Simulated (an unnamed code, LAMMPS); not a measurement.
**Liquid aqueous KCl at 289 K (120 atoms): a short ab initio trajectory**

How do the atoms of liquid aqueous KCl at 289 K (120 atoms) move, and what local order do they keep?

Program: the unnamed code. Level of theory: Kohn-Sham DFT, revPBE, PAW (set soft_2), plane waves. Results are calculated unless marked as measured.

**1. The structure**

The cell holds 120 atoms: 38 O, 76 H, 3 K and 3 Cl. Cell: a = 10.881 Å, b = 10.881 Å, c = 10.881 Å, α = 90.0°, β = 90.0°, γ = 90.0°. 38 H2O, 3 K+, 3 Cl- placed at random, at 1.17 g/cm³; overlaps pushed apart, then 10 ps at 389 K with Joung-Cheatham ions (J. Phys. Chem. B 112, 9020 (2008)); SPC/E water (Berendsen, Grigera and Straatsma, J. Phys. Chem. 91, 6269 (1987)). Snapshot after 20 ps at 289 K and fixed volume.

Before any run, some limits are plain. The network of contacts between molecules at the start is that of the classical potential that made the cell, and needn't be the one that DFT or experiment would give. The functional has no dispersion term, which matters for the binding between molecules or layers. The density was typed from a rule of thumb and may lie off the real one at this temperature. Sampling is at Γ alone, for a cell whose shortest periodic width is 11 Å.

**2. The classical run that made the cell**

A classical potential makes the cell.

This step: classical MD, Joung-Cheatham ions (J. Phys. Chem. B 112, 9020 (2008)); SPC/E water (Berendsen, Grigera and Straatsma, J. Phys. Chem. 91, 6269 (1987)) (LAMMPS 22 Jul 2025 - Update 4).

Contents of in.lmp:

```
# liquid aqueous KCl
units real
atom_style full
boundary p p p
bond_style harmonic
angle_style harmonic
dihedral_style opls
improper_style harmonic
special_bonds lj 0 0 0.5 coul 0 0 0.75
read_data data.lmp
neigh_modify delay 0 every 1 check yes one 4000
comm_modify cutoff 12.0
timestep 0.5
thermo_style custom step time temp pe press density
thermo_modify norm yes
# push overlapping molecules apart
pair_style soft 2.6
pair_coeff * * 0.0
variable a equal ramp(1,60)
fix ad all adapt 1 pair soft a * * v_a
velocity all create 389 834992 mom yes dist gaussian
fix lim all nve/limit 0.03
fix lan all langevin 389 389 50 834993 zero yes
thermo 1000
run 3000 post no
unfix ad
pair_style lj/cut/coul/long 9.0
pair_modify mix arithmetic tail yes
pair_coeff 1 1 0.1553 3.1660   # O
pair_coeff 2 2 0.0000 1.0000   # H
pair_coeff 3 3 0.4297 2.8384   # K
pair_coeff 4 4 0.0128 4.8305   # Cl
kspace_style pppm 1.0e-4
thermo 100
# [... 17 lines left out ...]
compute msd all msd com yes
thermo 5000
fix md all nvt temp 289 289 100
run 20000 post no
print "== T289: mean square displacement over the hold $(c_msd[4]:%.2f) A^2"
unfix md
uncompute msd
write_dump all custom T289.dump id type xs ys zs modify sort id
```

The run is started by

```sh
> lmp -in in.lmp -log none -nocite
```

Numbers of over 12 decimals in the logs are rounded to 6 here.

The program printed:

```text
LAMMPS (22 Jul 2025 - Update 4)
Reading data file ...
  orthogonal box = (0 0 0) to (10.881 10.881 10.881)
  120 atoms
  orthogonal box = (0 0 0) to (10.881 10.881 10.881)
  76 bonds
  38 angles
   Step          Time           Temp          PotEng         Press         Density
         0   0              389            0.16591066     8304.4412      1.1706613
      1000   500            358.32537      0.77343567     17502.257      1.1706613
      2000   1000           351.49273      0.65794733     31619.082      1.1706613
      3000   1500           335.80229      0.77302693     32137.182      1.1706613
PPPM initialization ...
  G vector (1/distance) = 0.31567865
  grid = 8 8 8
  estimated relative force accuracy = 3.5147109e-05
   Step          Time           Temp          PotEng         Press         Density
      3000   1500           335.80229      2.5564005      99184.572      1.1706613
      3100   1550           335.80229     -8.1020974     -2112.271       1.1706613
      3200   1600           335.80229     -8.3641462     -987.96764      1.1706613
      3300   1650           335.80229     -8.474188       29.595098      1.1706613
Minimization stats:
  Stopping criterion = max iterations
  Energy initial, next-to-last, final =
      2.55640046924294  -8.47348216974596  -8.47418799271395
  Force two-norm initial, final = 1060.1321 8.9129254
  Iterations, force evaluations = 300 583
   Step          Time           Temp          PotEng         Press         Density
         0   0              389           -8.474188       699.17224      1.1706613
      1000   500            371.06037     -7.3578085      2371.9024      1.1706613
      2000   1000           401.61131     -7.2675969     -1610.5628      1.1706613
   Step          Time           Temp          PotEng         Press         Density
      2000   1000           590.02155     -7.7088105     -33059.164      1.1706613
[... 5 lines left out ...]
   Step          Time           Temp          PotEng         Press         Density
[... 4 lines left out ...]
   Step          Time           Temp          PotEng         Press         Density
[... 2 lines left out ...]
     25000   24000          300.27829     -7.8440824     -974.86981      1.1706613
     30000   29000          258.36909     -7.9657361      969.14557      1.1706613
     35000   34000          321.10677     -7.857011      -3312.279       1.1706613
     37000   36000          264.02804     -7.7859288     -1274.8227      1.1706613
== T289: mean square displacement over the hold 11.66 A^2
```

The input also reads data.lmp (atoms, bonds and types; not printed here).

**3. Single point at the start**

A single point comes first, to see the forces before anything moves.

Contents of input.yaml:

```yaml
crystal:
  lattice:
    - [10.881, 0.0, 0.0]
    - [0.0, 10.881, 0.0]
    - [0.0, 0.0, 10.881]
  atoms:
    - { symbol: O, position: [0.34944, 0.42871, 0.72942] }
    - { symbol: H, position: [0.41981, 0.45703, 0.67754] }
    - { symbol: H, position: [0.2704, 0.45637, 0.69157] }
    - { symbol: O, position: [0.37327, 0.88745, 0.33787] }
    - { symbol: H, position: [0.40179, 0.83417, 0.26862] }
    - { symbol: H, position: [0.33606, 0.96436, 0.30402] }
    - { symbol: O, position: [0.78338, 0.34867, 0.37579] }
    - { symbol: H, position: [0.81027, 0.29013, 0.44134] }
    - { symbol: H, position: [0.83483, 0.33625, 0.30066] }
    - { symbol: O, position: [0.81884, 0.19567, 0.95347] }
    - { symbol: H, position: [0.83407, 0.20569, 0.86339] }
    - { symbol: H, position: [0.82638, 0.10692, 0.97612] }
    - { symbol: O, position: [0.12775, 0.09683, 0.01316] }
    - { symbol: H, position: [0.15908, 0.10284, 0.09934] }
    - { symbol: H, position: [0.06136, 0.03341, 0.00906] }
    - { symbol: O, position: [0.53171, 0.734, 0.64051] }
    - { symbol: H, position: [0.58637, 0.78985, 0.68889] }
    - { symbol: H, position: [0.56936, 0.65027, 0.63643] }
    - { symbol: O, position: [0.74808, 0.85167, 0.74351] }
    - { symbol: H, position: [0.78524, 0.78788, 0.68878] }
    - { symbol: H, position: [0.7985, 0.8596, 0.81994] }
    - { symbol: O, position: [0.22147, 0.09432, 0.27351] }
    - { symbol: H, position: [0.26385, 0.17537, 0.26449] }
    - { symbol: H, position: [0.14776, 0.10412, 0.32752] }
    - { symbol: O, position: [0.56827, 0.17309, 0.10066] }
    - { symbol: H, position: [0.61734, 0.22816, 0.04583] }
    - { symbol: H, position: [0.56446, 0.08889, 0.06402] }
    - { symbol: O, position: [0.89927, 0.27696, 0.16899] }
    - { symbol: H, position: [0.95979, 0.34595, 0.1641] }
    - { symbol: H, position: [0.85553, 0.26883, 0.08857] }
    - { symbol: O, position: [0.05455, 0.26028, 0.7012] }
    - { symbol: H, position: [0.09776, 0.18489, 0.67129] }
    - { symbol: H, position: [0.96418, 0.25144, 0.68704] }
    - { symbol: O, position: [0.57063, 0.34414, 0.87925] }
    - { symbol: H, position: [0.48992, 0.36554, 0.84085] }
    - { symbol: H, position: [0.63551, 0.34063, 0.81426] }
    - { symbol: O, position: [0.12404, 0.81441, 0.3368] }
    - { symbol: H, position: [0.0993, 0.7845, 0.2535] }
    - { symbol: H, position: [0.21396, 0.83342, 0.33706] }
    - { symbol: O, position: [0.56732, 0.03839, 0.74388] }
    - { symbol: H, position: [0.62715, 0.97471, 0.77236] }
    - { symbol: H, position: [0.58533, 0.11822, 0.78572] }
    - { symbol: O, position: [0.07006, 0.44385, 0.16093] }
    - { symbol: H, position: [0.01166, 0.51476, 0.16374] }
    - { symbol: H, position: [0.14044, 0.4643, 0.10549] }
    - { symbol: O, position: [0.38072, 0.79801, 0.87985] }
    - { symbol: H, position: [0.40334, 0.76661, 0.96321] }
    - { symbol: H, position: [0.4313, 0.75515, 0.8162] }
    - { symbol: O, position: [0.41849, 0.10632, 0.53245] }
    - { symbol: H, position: [0.47719, 0.15716, 0.4833] }
    - { symbol: H, position: [0.44145, 0.11038, 0.62135] }
    - { symbol: O, position: [0.83771, 0.04213, 0.51908] }
    - { symbol: H, position: [0.80151, 0.12179, 0.54719] }
    - { symbol: H, position: [0.88364, 0.05536, 0.44058] }
    - { symbol: O, position: [0.92676, 0.6719, 0.59197] }
    - { symbol: H, position: [0.892, 0.62601, 0.52033] }
    - { symbol: H, position: [0.91412, 0.62298, 0.66874] }
    - { symbol: O, position: [0.84173, 0.60398, 0.35758] }
    - { symbol: H, position: [0.78618, 0.53131, 0.34865] }
    - { symbol: H, position: [0.87217, 0.62964, 0.27475] }
    - { symbol: O, position: [0.48519, 0.47709, 0.3871] }
    - { symbol: H, position: [0.49679, 0.55069, 0.3333] }
    - { symbol: H, position: [0.40749, 0.43396, 0.36368] }
    - { symbol: O, position: [0.58733, 0.17748, 0.37039] }
    - { symbol: H, position: [0.5721, 0.16536, 0.28057] }
    - { symbol: H, position: [0.61117, 0.26488, 0.38589] }
    - { symbol: O, position: [0.32854, 0.07607, 0.85295] }
    - { symbol: H, position: [0.2884, 0.04082, 0.92773] }
    - { symbol: H, position: [0.41555, 0.04686, 0.84824] }
    - { symbol: O, position: [0.58991, 0.48883, 0.61452] }
    - { symbol: H, position: [0.55465, 0.4839, 0.5298] }
    - { symbol: H, position: [0.65383, 0.42362, 0.62494] }
    - { symbol: O, position: [0.35001, 0.26548, 0.11372] }
    - { symbol: H, position: [0.35602, 0.31438, 0.1913] }
    - { symbol: H, position: [0.42729, 0.21717, 0.1019] }
    - { symbol: O, position: [0.15486, 0.44746, 0.56219] }
    - { symbol: H, position: [0.13121, 0.53512, 0.57642] }
    - { symbol: H, position: [0.09279, 0.39223, 0.60148] }
    [... 36 atom lines left out ...]
    - { symbol: K, position: [0.2142, 0.30953, 0.90925] }
    - { symbol: K, position: [0.59311, 0.95188, 0.48418] }
    - { symbol: K, position: [0.04496, 0.88169, 0.58476] }
    - { symbol: Cl, position: [0.89765, 0.90142, 0.98745] }
    - { symbol: Cl, position: [0.77253, 0.28433, 0.67905] }
    - { symbol: Cl, position: [0.50392, 0.68743, 0.13128] }
kpoints:
  mp_grid: { grid: [1, 1, 1] }
hamiltonian:
  xc: revpbe
scf:
  occupations: { method: fixed }
output:
  forces: true
```

The run is started by

```sh
> dft run input.yaml --threads 4 --pin off --max-ram 8192MiB --backend cpu --events-out ev --progress --plain --runs-dir out
```

The program printed:

```text
Engine: dft, aarch64-unknown-linux-gnu
Pseudopotentials: kind: paw
Pseudopotential: O, paw, valence charge 6, recommended cutoff 420 eV (normal), O.paw
Pseudopotential: H, paw, valence charge 1, recommended cutoff 420 eV (normal), H.paw
Pseudopotential: K, paw, valence charge 9, recommended cutoff 420 eV (normal), K.paw
Pseudopotential: Cl, paw, valence charge 7, recommended cutoff 420 eV (normal), Cl.paw
[... 5 lines on functional and potentials left out ...]
Crystal: 120 atoms, lattice volume = 1288.269 Å³
Basis set: ecut = 420 eV, 25269 PW (Γ), exchange–correlation on 150×150×150 points (8 copies of the dense FFT grid, shifted against one another)
Bands: 296, of which v1, the nominal top of the filled ones, is band 176 counted from 1 (175 counted from 0)
Symmetry: 1 space group operations
Space group: P1 (ITA 1), of the structure as read, at distance tolerance 1.1e-4 Å
k-points: 1
[... 12 lines on functional and potentials left out ...]
Initial density: superposition of atomic densities (neutral atoms: chi_scale 0, normalization atom), corrected by the library's trained network
Initial wavefunctions: pseudopotential atomic-orbital guess
Functional: x = revpbe(κ = 1.245, μ = 0.219515), c = pbe(β = 0.066725)
SCF iter   1: F=—  HF=-30720.127630 eV  |F-HF|=—  |Δ(HF+E_count)|=         —  Δρ=4.02e-3  dr2=1.70e-1  ethr=1.77e-3  ⟨swp⟩=5.0  Hψ=947  notcnv=0  defer=117
preconditioner: auto → Resta (q_TF=auto, 2.198 Å⁻¹)  ε∞=2.2  [insulator: Δε(μ)=4.717 eV  Ē_g=17.631 eV  n_scr=250 (ndim 8)  ℏωp=19.2 eV  f_vac=0.236  ε∞_Penn≈2.2]
SCF iter   2: F=—  HF=-30720.047659 eV  |F-HF|=—  |Δ(HF+E_count)|=   8.00e-2  Δρ=1.98e-3  dr2=3.77e-2  ethr=4.84e-5  ⟨swp⟩=2.0  Hψ=391  notcnv=0  defer=118
SCF iter   3: F=—  HF=-30720.029973 eV  |F-HF|=—  |Δ(HF+E_count)|=   1.77e-2  Δρ=7.66e-4  dr2=7.85e-3  ethr=1.07e-5  ⟨swp⟩=3.0  Hψ=310  notcnv=0  defer=49
automatic band count: iteration 3 solves 227 bands in place of 296: the levels show a gap, and the empty bands left out lie too high to hold charge; the band table lists the bands solved (type scf.n_extra_bands for more)
SCF iter   4: F=—  HF=-30720.029351 eV  |F-HF|=—  |Δ(HF+E_count)|=   6.22e-4  Δρ=1.93e-4  dr2=4.36e-4  ethr=2.23e-6  ⟨swp⟩=3.0  Hψ=336  notcnv=0  defer=49
SCF iter   5: F=—  HF=-30720.029568 eV  |F-HF|=—  |Δ(HF+E_count)|=   2.16e-4  Δρ=6.88e-5  dr2=4.79e-5  ethr=1.24e-7  ⟨swp⟩=2.0  Hψ=357  notcnv=0  defer=49
SCF iter   6: F=—  HF=-30720.028124 eV  |F-HF|=—  |Δ(HF+E_count)|=   1.44e-3  Δρ=3.42e-5  dr2=1.05e-5  ethr=1.36e-8  ⟨swp⟩=2.0  Hψ=402  notcnv=0  defer=49
SCF iter   7: F=—  HF=-30720.028123 eV  |F-HF|=—  |Δ(HF+E_count)|=   9.45e-7  Δρ=7.90e-6  dr2=6.63e-7  ethr=2.98e-9  ⟨swp⟩=2.0  Hψ=356  notcnv=0  defer=49
SCF iter   8: F=-30720.028123 eV  HF=-30720.028123 eV  |F-HF|=2.17e-8  |Δ(HF+E_count)|=   3.88e-7  Δρ=2.28e-6  dr2=6.50e-8  ethr=2.84e-11  ⟨swp⟩=5.0  Hψ=783  notcnv=0
SCF 1 converged in 8 iterations: F = -30720.028123 eV  dr2 = 6.50e-8
  greatest PAW one-centre occupation: 0.988 electrons in one spin orbital (limit 2), on the K atom at site 116 (counted from 0), in its partial waves of l = 0
SCF converged after 8 iterations
Free energy (F): -30720.028123 eV
Harris-Foulkes:  -30720.028123 eV  (|F-HF|=2.17e-8)
Internal energy: -30720.028123 eV  (E = F + TS)
E sigma→0 (E₀):  -30720.028123 eV
Fermi energy:    -1.755087 eV
--- Per-component energies (eV) ---
  E_band       = -3228.245408
  E_kinetic    = 8944.291719
  E_local      = -26080.546068  (includes V_loc(G=0)·N_el)
  E_nonlocal   = 2049.447591
  E_hartree    = 9317.530501
  E_xc         = -4206.153183
  E_vxc        = -5289.307471  (∫ρ·V_xc dr)
  E_paw        = -10441.100873  (= ΣΔE_a)
  E_vpaw       = -1487.217861  (= ΣTr[D̂ρ^β])
  E_aug_tail   = 0.004988  (compensation charges beyond the density's cutoff)
  E_ewald      = -10302.713064
  E_core_change = -0.789733  (= ΣΔE_core)
  E_smearing   = -0.000000  (= −TS)
  E_closure    = -0.000000  (closes the sum)
  Σ components = -30720.028123   (vs F -30720.028123, Δ=0.00e0)
--- Forces (eV/Å), atoms counted from 1 ---
  atom   1  O      0.50777525     0.24289347    -0.22951282
  atom   2  H     -0.90524057    -0.22066272     0.41202545
  atom   3  H      1.01976423    -0.25588780    -0.08523493
  atom   4  O      0.04131443    -0.26802329    -0.80163856
  atom   5  H     -0.28140490     0.75462647     0.51568538
  atom   6  H      0.23214233    -0.52775356     0.10067114
  atom   7  O      0.25616792    -0.24891892     0.74394193
  atom   8  H     -0.13330601     1.03398573    -1.09890163
  atom   9  H     -0.50074745    -0.64496174     0.47532274
  atom  10  O     -0.14466737    -0.66548389    -0.39222017
  atom  11  H     -0.24280568    -0.32406594     0.97512318
  atom  12  H      0.18462816     0.89861984    -0.68482224
  atom  13  O     -0.00239407    -0.55509068     0.43731350
  atom  14  H     -0.58454467    -0.40265464    -0.53852035
[...]
atom 119  Cl     0.08393180    -0.07479957     0.02034111
  atom 120  Cl    -0.24033527     0.05770422     0.26471010
  max |Σ_I F_I| component: 3.34e-5 eV/Å
```

Elapsed: 7.3 s, on 4 threads of Arm Neoverse V2, shared host; peak memory 1.3 GiB.

Reading the cycles: dr2 is the Hartree energy of the density residual (eV), the measure of convergence; HF is the Harris–Foulkes estimate of the energy, which meets the free energy F at convergence.

The run gave:

* free energy: -30720.0281 eV
* free energy per atom: -256.0002 eV/atom
* SCF cycles: 8
* r.m.s. force component: 0.5523 eV/Å
* longest force: 1.671 eV/Å
* Fermi energy: -1.755 eV

The r.m.s. force component of 0.55 eV/Å sets the starting point.

Neighbours are counted within 1.21 Å (H-O), 3.23 Å (O-K).

Length of the force by element and coordination:

```
element  coordination  atoms  mean length of the force (eV/Å)  spread  least   most
     Cl           all      3                            0.322   0.155  0.114  0.488
      H           all     76                             1.02   0.291  0.186   1.67
      K           all      3                            0.399   0.138  0.218  0.554
      K             6      1                            0.425       0  0.425  0.425
      K             7      2                            0.386   0.168  0.218  0.554
      O           all     38                            0.729   0.266  0.180   1.25
      O             2     19                            0.617   0.234  0.180   1.14
      O             3     18                            0.854   0.249  0.401   1.25
      O             4      1                            0.600       0  0.600  0.600
```

[end of part 1 of 3]

[Logs are printed without paths, hosts, clocks, repeated set-up lines and the standing remarks that a program may print on its own settings, such as how far it seeks lower states.]

[Hosts, paths, dates, database ids (printed as entryN), source tags and the programs' standing remarks are cut or masked in the printed files.]
